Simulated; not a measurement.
## A failed many-body run on AlAs (F-43m)

What is wrong with this input for AlAs (F-43m)?

Program: an electronic-structure code. Level of theory: G0W0 on PBE, plane waves, PAW; PAW set soft_1. Results are calculated unless marked as measured.

## (1) Set-up

It takes space group F-43m (No. 216, cubic). The conventional cell has a = 5.661 Å, b = 5.661 Å, c = 5.661 Å, α = 90.00°, β = 90.00°, γ = 90.00°. Nearest to Al lie 4 As at 2.45 Å. Nearest to As lie 4 Al at 2.45 Å. Farther neighbours are not listed.

The cell and positions come from the Crystallography Open Database and are kept as given unless a step says otherwise.

## (2) First try

Input file input.yaml:

```yaml
crystal:
  lattice:
    - [0.0, 2.8304, 2.8304]
    - [2.8304, 0.0, 2.8304]
    - [2.8304, 2.8304, 0.0]
  atoms:
    - { symbol: Al, position: [0.0, 0.0, 0.0] }
    - { symbol: As, position: [0.25, 0.25, 0.25] }
kpoints:
  mp_grid: { grid: [4, 4, 4] }
hamiltonian:
  xc: pbe
  pseudopotentials: { kind: paw, paw: { folder: soft_1 } }
scf:
  occupations: { method: fixed }
gw:
  n_empty_bands: 73
  ecut_chi: 10
  qp_bands: [v2, c2]
  qp_kpoints: band_edges
  screening: { model: contour_deformation }
```

On the command line:

```bash
dft run input.yaml --threads 3 --pin off --max-ram 92160MiB --backend cuda --events-out ev --progress --plain --runs-dir out --devices 1 --max-vram 13GiB
```

Numbers of over 12 decimals in the logs are rounded to 6 here.

The program printed:

```text
GPUs: using 1 of 1 available (devices: 1).
Engine: dft, x86_64-unknown-linux-gnu
Pseudopotentials: kind: paw
Pseudopotential: Al, paw, valence charge 3, recommended cutoff 420 eV (normal), soft_1/Al.paw
Pseudopotential: As, paw, valence charge 15, recommended cutoff 420 eV (normal), soft_1/As.paw
Functional definition: PBE
  parameter kappa = 0.804
  parameter beta = 0.066725
  exchange = pbe_x(kappa = kappa, mu = beta*pi^2/3)
  correlation = pbe_c(beta = beta)
device memory: the entry about to start is reckoned to put 0.8 GiB on a device that reports 25.9 GiB free (of which the cap on the GPU budget leaves the run 13.0 GiB)
GPU FFT provider: cuFFT
GPU libraries: cuBLAS 13.8.2, cuFFT 12.4.0, cuSOLVER 12.3.4
Crystal: 2 atoms, lattice volume = 45.350 Å³
Basis set: ecut = 420 eV, 893 PW (Γ)
Bands: 13, of which v1, the nominal top of the filled ones, is band 9 counted from 1 (8 counted from 0)
Symmetry: 24 space group operations
Space group: F-43m (ITA 216), of the structure as read, at distance tolerance 3.6e-5 Å
k-points: 8 of 64 (time reversal used)
Non-local potential: Al, projectors of the file, l = 0: 2, l = 1: 2, l = 2: 1
Non-local potential: As, projectors of the file, l = 0: 2, l = 1: 2, l = 2: 3, l = 3: 1
PAW form: soft (Blöchl's): semilocal exchange-correlation on the pseudo side does not see the compensation charge
PAW one-centre angular grid: Al, 110 points (default); XC on 64 Gauss nodes
PAW one-centre angular grid: As, 590 points (default); XC on 64 Gauss nodes
Initial density: superposition of atomic densities (chi_scale 0.1, normalization cell, long waves kept (reshape's long-wave potential 0.00 eV rms))
Initial wavefunctions: pseudopotential atomic-orbital guess
GPU buffer pool allocated for 19683 grid points (all kernels)
GPU transforms: local potential and band sums: pruned to the plane-wave sphere, on 25×27×27
Functional: x = pbe(κ = 0.804, μ = 0.219515), c = pbe(β = 0.066725)
SCF iter   1: F=—  HF=-5394.641825 eV  |F-HF|=—  |Δ(HF+E_count)|=         —  Δρ=3.79e-2  dr2=7.48e-1  ethr=3.10e-3  ⟨swp⟩=4.4  Hψ=530  notcnv=0  defer=12
preconditioner: auto → none  [insulator: Δε(μ)=1.808 eV  Ē_g=10.031 eV  n_scr=14 (ndim 8)  ℏωp=15.6 eV  f_vac=0.000  ε∞_Penn≈3.4]
SCF iter   2: F=—  HF=-5394.506983 eV  |F-HF|=—  |Δ(HF+E_count)|=   1.35e-1  Δρ=1.74e-2  dr2=1.03e-1  ethr=3.10e-3  ⟨swp⟩=2.1  Hψ=198  notcnv=0  defer=9
SCF iter   3: F=—  HF=-5394.497754 eV  |F-HF|=—  |Δ(HF+E_count)|=   9.23e-3  Δρ=4.40e-3  dr2=9.99e-3  ethr=5.72e-4  ⟨swp⟩=3.0  Hψ=198  notcnv=0  defer=10
SCF iter   4: F=—  HF=-5394.495044 eV  |F-HF|=—  |Δ(HF+E_count)|=   2.71e-3  Δρ=8.69e-4  dr2=1.81e-4  ethr=5.55e-5  ⟨swp⟩=2.1  Hψ=197  notcnv=0  defer=12
SCF iter   5: F=—  HF=-5394.495109 eV  |F-HF|=—  |Δ(HF+E_count)|=   6.53e-5  Δρ=2.09e-4  dr2=8.05e-6  ethr=1.01e-6  ⟨swp⟩=2.1  Hψ=149  notcnv=0  defer=12
SCF iter   6: F=—  HF=-5394.495118 eV  |F-HF|=—  |Δ(HF+E_count)|=   8.20e-6  Δρ=2.47e-5  dr2=1.45e-7  ethr=4.47e-8  ⟨swp⟩=2.4  Hψ=139  notcnv=0
SCF iter   7: F=-5394.495118 eV  HF=-5394.495118 eV  |F-HF|=1.27e-9  |Δ(HF+E_count)|=   2.49e-7  Δρ=1.66e-6  dr2=1.59e-9  ethr=5.56e-10  ⟨swp⟩=4.6  Hψ=473  notcnv=0
SCF 1 converged in 7 iterations: F = -5394.495118 eV  dr2 = 1.59e-9
[...]
device memory: the entry about to start is reckoned to put 1.3 GiB on a device that reports 25.8 GiB free (of which the cap on the GPU budget leaves the run 13.0 GiB)
NSCF: frozen V_eff on 8 k-points
[...]
device memory: the entry about to start is reckoned to put 1.6 GiB on a device that reports 25.8 GiB free (of which the cap on the GPU budget leaves the run 13.0 GiB)
NSCF: frozen V_eff on 8 k-points
G₀W₀ screening: q 1/8
[... further progress lines ...]
device memory: the entry about to start is reckoned to put 0.3 GiB on a device that reports 25.7 GiB free (of which the cap on the GPU budget leaves the run 13.0 GiB)
NSCF: frozen V_eff on 1 k-points
SCF converged after 7 iterations
Free energy (F): -5394.495118 eV
Harris-Foulkes:  -5394.495118 eV  (|F-HF|=1.27e-9)
Internal energy: -5394.495118 eV  (E = F + TS)
E sigma→0 (E₀):  -5394.495118 eV
Fermi energy:    6.149239 eV
--- Per-component energies (eV) ---
  E_band       = -269.766498
  E_kinetic    = 121.427768
  E_local      = -2381.198631  (includes V_loc(G=0)·N_el)
  E_nonlocal   = -383.223455
  E_hartree    = 1296.310002
  E_xc         = -108.461595
  E_vxc        = -103.407073  (∫ρ·V_xc dr)
  E_paw        = -2483.013144  (= ΣΔE_a)
  E_vpaw       = -115.983507  (= ΣTr[D̂ρ^β])
  E_aug_tail   = -0.000005  (compensation charges beyond the density's cutoff)
  E_ewald      = -1456.336059
  E_smearing   = -0.000000  (= −TS)
  E_closure    = 0.000000  (closes the sum)
  Σ components = -5394.495118   (vs F -5394.495118, Δ=0.00e0)
--- Band table (eV; the first three rows and the last of 8) ---
  k-point 0: bands = [... 5 lower, -5.7126, 6.1492, 6.1492, 6.1492, 8.1991, 10.4253, 10.4253, 10.4253]
  k-point 1: bands = [... 5 lower, -5.1349, 2.7612, 5.6700, 5.6700, 8.7571, 11.0479, 11.0479, 12.5997]
  k-point 2: bands = [... 5 lower, -4.2908, 0.5743, 5.3241, 5.3241, 8.2823, 10.8145, 10.8145, 13.8912]
  k-point 7: bands = [... 5 lower, -3.7075, 1.0546, 2.9705, 3.3229, 10.4642, 11.7859, 11.8398, 12.1983]
--- G₀W₀: contour deformation, 6 samples at zero and on the imaginary axis and 2 off it, 64 q-points, 73 empty bands' worth ---
  eigenvalues of the whole cell's RPA ε∞ on this k-mesh (on a slab, of 1 + 4πα/V) = 16.0643, 16.0643, 16.0643; static W/v taken at q = 0 is 0.062250
  bands read: the sum over 82 bands ends inside a degenerate multiplet in 2 slots, whose members it reads at an even weight; the widest, k=0: bands 82 to 83 (counted from 1) at 1/2 each
  gw.qp_kpoints: band_edges: 6 of 8 stored k-points solved, in 1 pass; an edge of the gap read off the rows below is read off those points alone
    valence top: of the k-points left out ik 5 came nearest to being solved in a further pass, in band 9 (counted from 1, as in the quasiparticle table): it holds the edge there only if its correction is more favourable than any solved in that band by at least 0.899 eV; those differ by 0.214 eV
    conduction bottom: of the k-points left out ik 5 came nearest to being solved in a further pass, in band 10 (counted from 1, as in the quasiparticle table): it holds the edge there only if its correction is more favourable than any solved in that band by at least 1.966 eV; those differ by 0.656 eV
    ik  band        ε_KS         Σx   Σc(E_QP)       V_xc       Z   E_QP_lin       E_QP  E_QP is
     0     8      6.1492   -15.9820     2.2161   -13.9400  0.8102     6.3231     6.3235  root
     0     9      6.1492   -15.9820     2.2161   -13.9400  0.8102     6.3231     6.3235  root
     0    10      8.1991    -9.3900    -3.3226   -13.8754  0.8131     9.3804     9.3618  root
     0    11     10.4253    -6.5894    -3.6363   -11.1964  0.7972    11.4129    11.3959  root
     1     8      5.6700   -15.8098     2.3055   -13.6355  0.8060     5.8011     5.8013  root
     1     9      5.6700   -15.8098     2.3055   -13.6355  0.8060     5.8011     5.8013  root
     1    10      8.7571    -7.8597    -3.3572   -12.2037  0.8092     9.7574     9.7439  root
     1    11     11.0479    -6.3397    -3.7997   -11.1055  0.7903    12.0290    12.0140  root
     2     8      5.3241   -15.8576     2.4397   -13.5153  0.8024     5.4213     5.4215  root
     2     9      5.3241   -15.8576     2.4397   -13.5153  0.8024     5.4213     5.4215  root
     2    10      8.2823    -7.8269    -3.2561   -12.0055  0.8117     9.2157     9.2048  root
     2    11     10.8145    -5.7310    -3.7631   -10.3524  0.7938    11.6885    11.6728  root
     3     8      4.8054   -15.4270     2.5069   -12.9588  0.7965     4.8441     4.8442  root
     3     9      4.8054   -15.4270     2.5069   -12.9588  0.7965     4.8441     4.8442  root
[...]
4    11     11.3108    -6.8044    -3.7858   -11.4781  0.7897    12.2073    12.1987  root
     6     8      3.9746   -15.4786     2.8289   -12.6101  0.7843     3.9349     3.9350  root
     6     9      3.9746   -15.4786     2.8289   -12.6101  0.7843     3.9349     3.9350  root
     6    10      7.5705    -5.3767    -3.2238    -9.1070  0.8107     8.0799     8.0770  root
     6    11      8.4336    -6.3917    -3.2249   -10.2951  0.8116     9.1176     9.1120  root
```

Wall time 5.7 s (1 × NVIDIA H100 80GB HBM3 (shared by 6 runs) with 3 threads of AMD EPYC 7R13 (Zen 3), shared host); peak memory 0.99 GiB; 7.7 s of CPU time.

Q: What is the fault?

The run ended normally, though the input holds a fault or crude settings.

The fault: screening cutoff of 10 eV. Nearly all local fields and short-range correlation are left out.

It printed a gap of 1.75 eV, which is an artefact of the settings.

## (3) A better input

G0W0 replaces the xc potential by the self-energy, built once from these orbitals. Only a window of levels is corrected, while the sums run over the empty bands that the input names. This step takes PAW set soft_1 files.

Changes to input.yaml since step 2:

```diff
@@ -9,3 +9,3 @@
 kpoints:
-  mp_grid: { grid: [4, 4, 4] }
+  mp_grid: { grid: [6, 6, 6] }
 hamiltonian:
@@ -16,4 +16,4 @@
 gw:
-  n_empty_bands: 73
-  ecut_chi: 10
+  n_empty_bands: 135
+  ecut_chi: 120
   qp_bands: [v2, c2]
```

The program printed:

```text
GPUs: using 1 of 1 available (devices: 1).
[...]
GPU FFT provider: cuFFT
GPU libraries: cuBLAS 13.8.2, cuFFT 12.4.0, cuSOLVER 12.3.4
Crystal: 2 atoms, lattice volume = 45.350 Å³
Basis set: ecut = 420 eV, 893 PW (Γ)
Bands: 13, of which v1, the nominal top of the filled ones, is band 9 counted from 1 (8 counted from 0)
[... 1 set-up line as in the run before ...]
[...]
k-points: 16 of 216 (time reversal used)
[...]
GPU buffer pool allocated for 19683 grid points (all kernels)
[...]
SCF iter   1: F=—  HF=-5394.730708 eV  |F-HF|=—  |Δ(HF+E_count)|=         —  Δρ=3.67e-2  dr2=6.87e-1  ethr=3.10e-3  ⟨swp⟩=4.0  Hψ=1075  notcnv=0  defer=24
[...]
SCF iter   7: F=-5394.599630 eV  HF=-5394.599630 eV  |F-HF|=4.75e-10  |Δ(HF+E_count)|=   1.85e-7  Δρ=1.63e-6  dr2=1.32e-9  ethr=5.56e-10  ⟨swp⟩=4.6  Hψ=893  notcnv=0
SCF 1 converged in 7 iterations: F = -5394.599630 eV  dr2 = 1.32e-9
[...]
0     8      6.1150   -15.7604     1.1855   -13.9383  0.7700     5.4737     5.4783  root
     0     9      6.1150   -15.7604     1.1855   -13.9383  0.7700     5.4737     5.4783  root
     0    10      8.1705    -9.6608    -3.8530   -13.8774  0.7831     8.5354     8.5340  root
     0    11     10.4150    -6.6754    -4.3157   -11.2063  0.7642    10.6309    10.6301  root
     1     8      5.8533   -15.6525     1.2580   -13.7492  0.7678     5.2031     5.2081  root
     1     9      5.8533   -15.6525     1.2580   -13.7492  0.7678     5.2031     5.2081  root
     1    10      8.9453    -8.5108    -3.9522   -12.7489  0.7779     9.2322     9.2312  root
     1    11     10.8499    -6.6583    -4.4595   -11.3340  0.7579    11.0669    11.0661  root
[...]
12     8      3.9487   -15.3626     2.0159   -12.6169  0.7458     3.2088     3.2190  root
    12     9      3.9487   -15.3626     2.0159   -12.6169  0.7458     3.2088     3.2190  root
    12    10      7.5569    -5.5225    -3.6077    -9.1299  0.7895     7.5566     7.5566  root
    12    11      8.4168    -6.5275    -3.6920   -10.3137  0.7861     8.5111     8.5109  root
[key lines of the parts left out:]
SCF converged after 7 iterations
Free energy (F): -5394.599630 eV
Fermi energy:    6.114961 eV
```

It took 17 s on 1 × NVIDIA H100 80GB HBM3 (shared by 6 runs) with 3 threads; peak memory 1.1 GiB; 20 s of CPU time.

Numbers from this step:

```
bands summed                                 : 144
RPA ε∞ on this mesh (eigenvalues)            : 10.13, 10.13, 10.13
plane waves in the screening matrix          : 137
q-points in the mesh                         : 216
G0W0 gap on the mesh                         : 2.078 eV
k of the valence top                         : 0, 0, 0
k of the conduction bottom                   : 0, -0.5, -0.5
starting gap on the mesh                     : 1.442 eV
Z at the valence top                         : 0.7700
Z at the conduction bottom                   : 0.7895
least direct G0W0 gap on the computed points : 3.056 eV
```

The gap on the mesh goes from 1.44 eV to 2.08 eV, a correction of +0.64 eV. Between the two edge states, bare exchange in place of the xc potential would open the gap by 5.43 eV, and correlation takes back 4.79 eV.

## (4) What came out

- first try: converged after 5.7 s
- better run: G0W0 gap on the mesh 2.08 eV (6×6×6 mesh, 135 empty bands, screening to 120 eV, PAW set soft_1 files)

What this shows: The second run differs in: mesh, empty bands and screening cutoff (eV). Bands and cutoff are finite, so the gap is not at the basis limit. The miss can reach some tenths of an eV and take either sign; the mesh is an error of its own. The many-body steps are scalar-relativistic: spin-orbit coupling is not in them.

[Paths, hosts, dates, memory and timing lines, banners, echoed tables and standing remarks are left out of the program output.]

[Logs are printed without paths, hosts, clocks, repeated set-up lines and the standing remarks that a program may print on its own settings, such as how far it seeks lower states.]

[Runs of the session that timed out or met a known fault of the program may be left out.]

[Cells called generated may have been cut or substituted from an entry of the Crystallography Open Database or the Materials Project.]

[Hosts, paths, dates, database ids (printed as entryN), source tags and the programs' standing remarks are cut or masked in the printed files.]
